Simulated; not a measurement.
# Mg2Ge (Fm-3m): G0W0 under other settings

Aim: change settings of a G0W0 run on Mg2Ge (Fm-3m) and see what moves.

Method: G0W0 on PBE, plane waves, PAW; PAW set soft_1.

The database entry behind the starting cell differs from later determinations by our own check (0.1 to 0.3 % short, probably kX units), so it need not match the best structure at ambient conditions.

## 1. The starting structure

It takes space group Fm-3m (No. 225, cubic). The conventional cell has a = 6.378 Å, b = 6.378 Å, c = 6.378 Å, α = 90.00°, β = 90.00°, γ = 90.00°. Nearest to Mg lie 4 Ge at 2.76 Å. Ge has 8 Mg at 2.76 Å nearest. Farther neighbours are not listed.

The cell and positions come from the Crystallography Open Database and are kept as given unless a step says otherwise.

## 2. The base run: 4×4×4 mesh, 193 empty bands, screening to 120 eV, PAW set soft_1 files

G0W0 replaces the xc potential by the self-energy, built once from these orbitals. Only a window of levels is corrected, while the sums run over the empty bands that the input names. This step takes PAW set soft_1 files.

Input file input.yaml:

```yaml
crystal:
  lattice:
    - [0.0, 3.189, 3.189]
    - [3.189, 0.0, 3.189]
    - [3.189, 3.189, 0.0]
  atoms:
    - { symbol: Mg, position: [0.25, 0.25, 0.25] }
    - { symbol: Mg, position: [0.75, 0.75, 0.75] }
    - { symbol: Ge, position: [0.0, 0.0, 0.0] }
kpoints:
  mp_grid: { grid: [4, 4, 4] }
hamiltonian:
  xc: pbe
  pseudopotentials: { kind: paw, paw: { folder: soft_1 } }
scf:
  occupations: { method: fixed }
gw:
  n_empty_bands: 193
  ecut_chi: 120
  qp_bands: [v2, c2]
  qp_kpoints: band_edges
  screening: { model: contour_deformation }
```

Launch:

```bash
$ dft run input.yaml --threads 24 --pin off --max-ram 82944MiB --backend cuda --events-out ev --progress --plain --runs-dir out --devices 1 --max-vram 78GiB
```

Numbers of over 12 decimals in the logs are rounded to 6 here.

The program printed:

```text
GPUs: using 1 of 1 available (devices: 1).
Engine: dft, aarch64-unknown-linux-gnu
Pseudopotentials: kind: paw
Pseudopotential: Mg, paw, valence charge 10, recommended cutoff 420 eV (normal), soft_1/Mg.paw
Pseudopotential: Ge, paw, valence charge 14, recommended cutoff 420 eV (normal), soft_1/Ge.paw
Functional definition: PBE
  parameter kappa = 0.804
  parameter beta = 0.066725
  exchange = pbe_x(kappa = kappa, mu = beta*pi^2/3)
  correlation = pbe_c(beta = beta)
device memory: the entry about to start is reckoned to put 2.5 GiB on a device that reports 172.1 GiB free (of which the cap on the GPU budget leaves the run 78.0 GiB)
GPU FFT provider: cuFFT
GPU libraries: cuBLAS 13.8.1, cuFFT 12.4.0, cuSOLVER 12.3.2
GPU matrix products: emulated (plane waves: as basis.precision tells), large ones in fixed point in workspaces of 1.00 GiB
Crystal: 3 atoms, lattice volume = 64.862 Å³
Basis set: ecut = 420 eV, 1243 PW (Γ)
Bands: 21, of which v1, the nominal top of the filled ones, is band 17 counted from 1 (16 counted from 0)
Symmetry: 48 space group operations
Space group: Fm-3m (ITA 225), of the structure as read, at distance tolerance 4.0e-5 Å
k-points: 8 of 64
Non-local potential: Mg, projectors of the file, l = 0: 3, l = 1: 2, l = 2: 1
Non-local potential: Ge, projectors of the file, l = 0: 2, l = 1: 2, l = 2: 3, l = 3: 1
PAW form: soft (Blöchl's): semilocal exchange-correlation on the pseudo side does not see the compensation charge
PAW one-centre angular grid: Mg, 110 points (default); XC on 64 Gauss nodes
PAW one-centre angular grid: Ge, 590 points (default); XC on 64 Gauss nodes
Initial density: superposition of atomic densities (chi_scale 0.1, normalization cell, long waves kept (reshape's long-wave potential 0.00 eV rms))
Initial wavefunctions: pseudopotential atomic-orbital guess
GPU buffer pool allocated for 32768 grid points (all kernels)
GPU transforms: local potential and band sums: pruned to the plane-wave sphere, on 30×32×32
Functional: x = pbe(κ = 0.804, μ = 0.219515), c = pbe(β = 0.066725)
SCF iter   1: F=—  HF=-8143.286061 eV  |F-HF|=—  |Δ(HF+E_count)|=         —  Δρ=3.38e-2  dr2=6.19e-1  ethr=3.10e-3  ⟨swp⟩=4.9  Hψ=666  notcnv=0  defer=9
preconditioner: auto → none  [insulator: Δε(μ)=0.250 eV  Ē_g=7.455 eV  n_scr=14 (ndim 8)  ℏωp=13.0 eV  f_vac=0.000  ε∞_Penn≈4.1]
SCF iter   2: F=—  HF=-8143.214597 eV  |F-HF|=—  |Δ(HF+E_count)|=   7.15e-2  Δρ=1.43e-2  dr2=1.01e-1  ethr=1.82e-3  ⟨swp⟩=2.0  Hψ=319  notcnv=0  defer=10
SCF iter   3: F=—  HF=-8143.237818 eV  |F-HF|=—  |Δ(HF+E_count)|=   2.32e-2  Δρ=2.99e-3  dr2=4.39e-3  ethr=2.96e-4  ⟨swp⟩=2.0  Hψ=259  notcnv=0  defer=12
SCF iter   4: F=—  HF=-8143.237716 eV  |F-HF|=—  |Δ(HF+E_count)|=   1.02e-4  Δρ=1.36e-3  dr2=5.97e-4  ethr=1.29e-5  ⟨swp⟩=2.0  Hψ=268  notcnv=0  defer=12
[...]
E_nonlocal   = 607.978826
  E_hartree    = 2262.127389
  E_xc         = -124.924769
  E_vxc        = -133.946377  (∫ρ·V_xc dr)
  E_paw        = -2616.239241  (= ΣΔE_a)
  E_vpaw       = -380.361207  (= ΣTr[D̂ρ^β])
  E_aug_tail   = -0.000322  (compensation charges beyond the density's cutoff)
  E_ewald      = -2802.530551
  E_smearing   = -0.000000  (= −TS)
  E_closure    = -0.000000  (closes the sum)
  Σ components = -8143.237907   (vs F -8143.237907, Δ=0.00e0)
--- Band table (eV; the first three rows and the last of 8) ---
  k-point 0: bands = [... 13 lower, -2.8211, 6.9369, 6.9369, 6.9369, 7.9880, 9.7247, 9.7247, 9.7247]
  k-point 1: bands = [... 13 lower, -2.3224, 3.9199, 6.4874, 6.4874, 8.3264, 10.1600, 10.1600, 11.7162]
  k-point 2: bands = [... 13 lower, -1.5664, 2.0547, 6.1964, 6.1964, 7.9291, 9.6580, 9.6580, 11.7378]
  k-point 7: bands = [... 13 lower, -1.0658, 3.2339, 3.2339, 4.2080, 9.6950, 10.6409, 10.6935, 10.6935]
--- G₀W₀: contour deformation, 9 samples at zero and on the imaginary axis and 2 off it, 64 q-points, 193 empty bands' worth ---
  eigenvalues of the whole cell's RPA ε∞ on this k-mesh (on a slab, of 1 + 4πα/V) = 37.8001, 37.8001, 37.8001; static W/v taken at q = 0 is 0.026455
  bands read: the sum over 210 bands ends inside a degenerate multiplet in 1 slot, whose members it reads at an even weight; the widest, k=0: bands 209 to 211 (counted from 1) at 2/3 each
  gw.qp_kpoints: band_edges: 6 of 8 stored k-points solved, in 1 pass; an edge of the gap read off the rows below is read off those points alone
    valence top: of the k-points left out ik 5 came nearest to being solved in a further pass, in band 17 (counted from 1, as in the quasiparticle table): it holds the edge there only if its correction is more favourable than any solved in that band by at least 0.840 eV; those differ by 0.045 eV
    conduction bottom: of the k-points left out ik 5 came nearest to being solved in a further pass, in band 18 (counted from 1, as in the quasiparticle table): it holds the edge there only if its correction is more favourable than any solved in that band by at least 1.669 eV; those differ by 0.263 eV
    ik  band        ε_KS         Σx   Σc(E_QP)       V_xc       Z   E_QP_lin       E_QP  E_QP is
     0    16      6.9369   -13.1164     0.8116   -11.8031  0.7537     6.4319     6.4351  root
     0    17      6.9369   -13.1164     0.8116   -11.8031  0.7537     6.4319     6.4351  root
     0    18      7.9880    -7.9977    -3.9606   -12.0701  0.7630     8.1000     8.0998  root
     0    19      9.7247    -6.2251    -4.0397   -10.2189  0.7452     9.6788     9.6787  root
     1    16      6.4874   -13.0656     0.9381   -11.6214  0.7506     5.9770     5.9813  root
     1    17      6.4874   -13.0656     0.9381   -11.6214  0.7506     5.9770     5.9813  root
     1    18      8.3264    -7.2842    -3.9082   -11.2381  0.7584     8.3721     8.3720  root
     1    19     10.1600    -5.7729    -4.2111    -9.9193  0.7468    10.0955    10.0954  root
[...]
6    16      4.9103   -13.1297     1.6522   -10.9302  0.7303     4.3559     4.3631  root
     6    17      4.9103   -13.1297     1.6522   -10.9302  0.7303     4.3559     4.3631  root
     6    18      7.0431    -5.0799    -3.4487    -8.3769  0.7673     6.8913     6.8915  root
     6    19      7.4510    -6.6920    -3.5612   -10.2158  0.7623     7.4136     7.4136  root
[key lines of the parts left out:]
SCF converged after 7 iterations
Free energy (F): -8143.237907 eV
Fermi energy:    6.936928 eV
```

The job ended after 2.6 s (1 × NVIDIA GB200 (shared by 2 runs) with 24 threads of Arm Neoverse V2, shared host; peak memory 1.2 GiB).

In the SCF lines HF is the Harris–Foulkes energy and dr2 the Hartree energy of the density residual, in eV; the loop may stop once dr2 is under the threshold and the program's other checks hold. Hψ counts applications of the Hamiltonian.

This step gave:

| Quantity | Value |
| --- | --- |
| bands summed | 210 |
| RPA ε∞ on this mesh (eigenvalues) | 37.80, 37.80, 37.80 |
| plane waves in the screening matrix | 181 |
| q-points in the mesh | 64 |
| G0W0 gap on the mesh | 0.4563 eV |
| k of the valence top | 0, 0, 0 |
| k of the conduction bottom | 0, -0.5, -0.5 |
| starting gap on the mesh | 0.1062 eV |
| Z at the valence top | 0.7537 |
| Z at the conduction bottom | 0.7673 |
| least direct G0W0 gap on the computed points | 1.665 eV |

The gap on the mesh goes from 0.11 eV to 0.46 eV, a correction of +0.35 eV. Between the two edge states, bare exchange in place of the xc potential would open the gap by 4.61 eV, and correlation takes back 4.26 eV.

## 3. Variant: all filled levels at the zone centre

Edit input.yaml of step 2 so:

```diff
@@ -17,6 +17,6 @@
 gw:
-  n_empty_bands: 193
-  ecut_chi: 120
-  qp_bands: [v2, c2]
-  qp_kpoints: band_edges
+  n_empty_bands: 147
+  ecut_chi: 100
+  qp_bands: [lowest, c2]
+  qp_kpoints: [[0, 0, 0]]
   screening: { model: contour_deformation }
```

The program printed:

```text
GPUs: using 1 of 1 available (devices: 1).
[...]
GPU FFT provider: cuFFT
GPU libraries: cuBLAS 13.8.1, cuFFT 12.4.0, cuSOLVER 12.3.2
[...]
Crystal: 3 atoms, lattice volume = 64.862 Å³
Basis set: ecut = 420 eV, 1243 PW (Γ)
Bands: 21, of which v1, the nominal top of the filled ones, is band 17 counted from 1 (16 counted from 0)
[... 1 set-up line as in the run before ...]
[...]
k-points: 8 of 64
[...]
GPU buffer pool allocated for 32768 grid points (all kernels)
[...]
SCF iter   1: F=—  HF=-8143.286061 eV  |F-HF|=—  |Δ(HF+E_count)|=         —  Δρ=3.38e-2  dr2=6.19e-1  ethr=3.10e-3  ⟨swp⟩=4.9  Hψ=666  notcnv=0  defer=9
[...]
SCF iter   7: F=-8143.237907 eV  HF=-8143.237907 eV  |F-HF|=4.92e-9  |Δ(HF+E_count)|=   2.33e-7  Δρ=4.21e-6  dr2=5.36e-9  ethr=2.94e-10  ⟨swp⟩=5.9  Hψ=652  notcnv=0
SCF 1 converged in 7 iterations: F = -8143.237907 eV  dr2 = 5.36e-9
[...]
NSCF: frozen V_eff on 8 k-points
[...]
G₀W₀ screening: q 1/8
[... further progress lines ...]
[...]
SCF converged after 7 iterations
Free energy (F): -8143.237907 eV
[...]
Internal energy: -8143.237907 eV  (E = F + TS)
E sigma→0 (E₀):  -8143.237907 eV
Fermi energy:    6.936928 eV
[...]
--- Band table (eV; the first three rows and the last of 8) ---
  k-point 0: bands = [... 13 lower, -2.8211, 6.9369, 6.9369, 6.9369, 7.9880, 9.7247, 9.7247, 9.7247]
  k-point 1: bands = [... 13 lower, -2.3224, 3.9199, 6.4874, 6.4874, 8.3264, 10.1600, 10.1600, 11.7162]
  k-point 2: bands = [... 13 lower, -1.5664, 2.0547, 6.1964, 6.1964, 7.9291, 9.6580, 9.6580, 11.7378]
  k-point 7: bands = [... 13 lower, -1.0658, 3.2339, 3.2339, 4.2080, 9.6950, 10.6409, 10.6935, 10.6935]
[...]
`?` marks the rows in doubt; gw_qp.tsv's column doubts and the gw_qp event give each row's grounds
[...]
0     1    -69.2373   -61.1726    14.2994   -38.4138  0.6863   -79.3948   -77.6967  root ?
     0     2    -69.2344   -61.1779    14.2977   -38.4201  0.6810   -79.3136   -77.6945  root ?
     0     3    -35.9967   -52.7117    10.4820   -37.2148  0.6886   -41.5774   -41.0115  root ?
     0     4    -35.9967   -52.7117    10.4820   -37.2148  0.6886   -41.5774   -41.0115  root ?
     0     5    -35.9967   -52.7117    10.4820   -37.2148  0.6886   -41.5774   -41.0115  root ?
     0     6    -35.9828   -52.7530    10.4828   -37.2534  0.6971   -41.6359   -40.9996  root ?
     0     7    -35.9828   -52.7530    10.4828   -37.2534  0.6971   -41.6359   -40.9996  root ?
     0     8    -35.9828   -52.7530    10.4828   -37.2534  0.6971   -41.6359   -40.9996  root ?
     0     9    -16.6709   -62.3518    11.8272   -47.3796  0.6777   -20.3147   -19.8159  root ?
     0    10    -16.6709   -62.3518    11.8272   -47.3796  0.6777   -20.3147   -19.8159  root ?
     0    11    -16.6709   -62.3518    11.8272   -47.3796  0.6777   -20.3147   -19.8159  root ?
     0    12    -16.6537   -62.4072    11.8418   -47.4172  0.6753   -20.2841   -19.8018  root ?
     0    13    -16.6537   -62.4072    11.8418   -47.4172  0.6753   -20.2841   -19.8018  root ?
     0    14     -2.8211   -17.9716     5.6186   -11.9618  0.6431    -3.2208    -3.2124  root
     0    15      6.9369   -13.1164     0.8630   -11.8031  0.7537     6.4842     6.4866  root
     0    16      6.9369   -13.1164     0.8630   -11.8031  0.7537     6.4842     6.4866  root
     0    17      6.9369   -13.1164     0.8630   -11.8031  0.7537     6.4842     6.4866  root
     0    18      7.9880    -7.9977    -3.9020   -12.0701  0.7630     8.1589     8.1584  root
     0    19      9.7247    -6.2251    -4.0239   -10.2189  0.7450     9.6946     9.6946  root
```

Wall time 2.2 s (1 × NVIDIA GB200 (shared by 2 runs) with 24 threads); peak memory 1.2 GiB; 5 s of CPU time.

Absolute levels on the run's own zero. QP, by row:

| k index | band | KS (eV) | Sigma_x (eV) | Sigma_c (eV) | Vxc (eV) | Z | QP linearised (eV) | QP (eV) | source | doubts |
| --- | --- | --- | --- | --- | --- | --- | --- | --- | --- | --- |
| 0 | 1 | -69.24 | -61.17 | 14.3 | -38.41 | 0.6863 | -79.39 | -77.7 | root | energies_apart |
| 0 | 2 | -69.23 | -61.18 | 14.3 | -38.42 | 0.681 | -79.31 | -77.69 | root | energies_apart |
| 0 | 3 | -36 | -52.71 | 10.48 | -37.21 | 0.6886 | -41.58 | -41.01 | root | energies_apart |
| 0 | 4 | -36 | -52.71 | 10.48 | -37.21 | 0.6886 | -41.58 | -41.01 | root | energies_apart |
| 0 | 5 | -36 | -52.71 | 10.48 | -37.21 | 0.6886 | -41.58 | -41.01 | root | energies_apart |
| 0 | 6 | -35.98 | -52.75 | 10.48 | -37.25 | 0.6971 | -41.64 | -41 | root | energies_apart |
| 0 | 7 | -35.98 | -52.75 | 10.48 | -37.25 | 0.6971 | -41.64 | -41 | root | energies_apart |
| 0 | 8 | -35.98 | -52.75 | 10.48 | -37.25 | 0.6971 | -41.64 | -41 | root | energies_apart |
| 0 | 9 | -16.67 | -62.35 | 11.83 | -47.38 | 0.6777 | -20.31 | -19.82 | root | energies_apart |
| 0 | 10 | -16.67 | -62.35 | 11.83 | -47.38 | 0.6777 | -20.31 | -19.82 | root | energies_apart |
| 0 | 11 | -16.67 | -62.35 | 11.83 | -47.38 | 0.6777 | -20.31 | -19.82 | root | energies_apart |
| 0 | 12 | -16.65 | -62.41 | 11.84 | -47.42 | 0.6753 | -20.28 | -19.8 | root | energies_apart |
| 0 | 13 | -16.65 | -62.41 | 11.84 | -47.42 | 0.6753 | -20.28 | -19.8 | root | energies_apart |
| 0 | 14 | -2.821 | -17.97 | 5.619 | -11.96 | 0.6431 | -3.221 | -3.212 | root |  |
| 0 | 15 | 6.937 | -13.12 | 0.863 | -11.8 | 0.7537 | 6.484 | 6.487 | root |  |
| 0 | 16 | 6.937 | -13.12 | 0.863 | -11.8 | 0.7537 | 6.484 | 6.487 | root |  |
| 0 | 17 | 6.937 | -13.12 | 0.863 | -11.8 | 0.7537 | 6.484 | 6.487 | root |  |
| 0 | 18 | 7.988 | -7.998 | -3.902 | -12.07 | 0.763 | 8.159 | 8.158 | root |  |
| 0 | 19 | 9.725 | -6.225 | -4.024 | -10.22 | 0.745 | 9.695 | 9.695 | root |  |

Against the base:

| setting | base | variant |
| --- | --- | --- |
| empty bands | 193 | 147 |
| screening cutoff (eV) | 120 | 100 |
| levels asked | v2 to c2 | lowest to c2 |
| points asked | band edges | [[0, 0, 0]] |

## 4. Summary of results

| Property | Result |
| --- | --- |
| base | 0.46 eV, 2.6 s |
| all filled levels at the zone centre | direct gap at the listed points 1.67 eV, 2.2 s |

All filled levels at the zone centre: only the listed points were computed; the least direct gap there is 1.67 eV, with empty bands, screening cutoff, levels asked and points asked changed against the base. All runs here use a coarse mesh and modest cutoffs; they test settings and are not final values. The 4×4×4 mesh is coarse for this cell (its supercell is 18 Å along the shortest edge). The RPA ε∞ on it, from the PBE start, is 37.80; such meshes misread the long-range screening, most where the gap is narrow. The RPA ε∞ on this mesh reaches over 25; with a narrow direct gap a coarse mesh can overstate it, and the correction is then too small. The many-body steps are scalar-relativistic: spin-orbit coupling is not in them.

[Paths, hosts, dates, memory and timing lines, banners, echoed tables and standing remarks are left out of the program output.]

[Logs are printed without paths, hosts, clocks, repeated set-up lines and the standing remarks that a program may print on its own settings, such as how far it seeks lower states.]

[Runs of the session that timed out or met a known fault of the program may be left out.]

[Cells called generated may have been cut or substituted from an entry of the Crystallography Open Database or the Materials Project.]

[Hosts, paths, dates, database ids (printed as entryN), source tags and the programs' standing remarks are cut or masked in the printed files.]
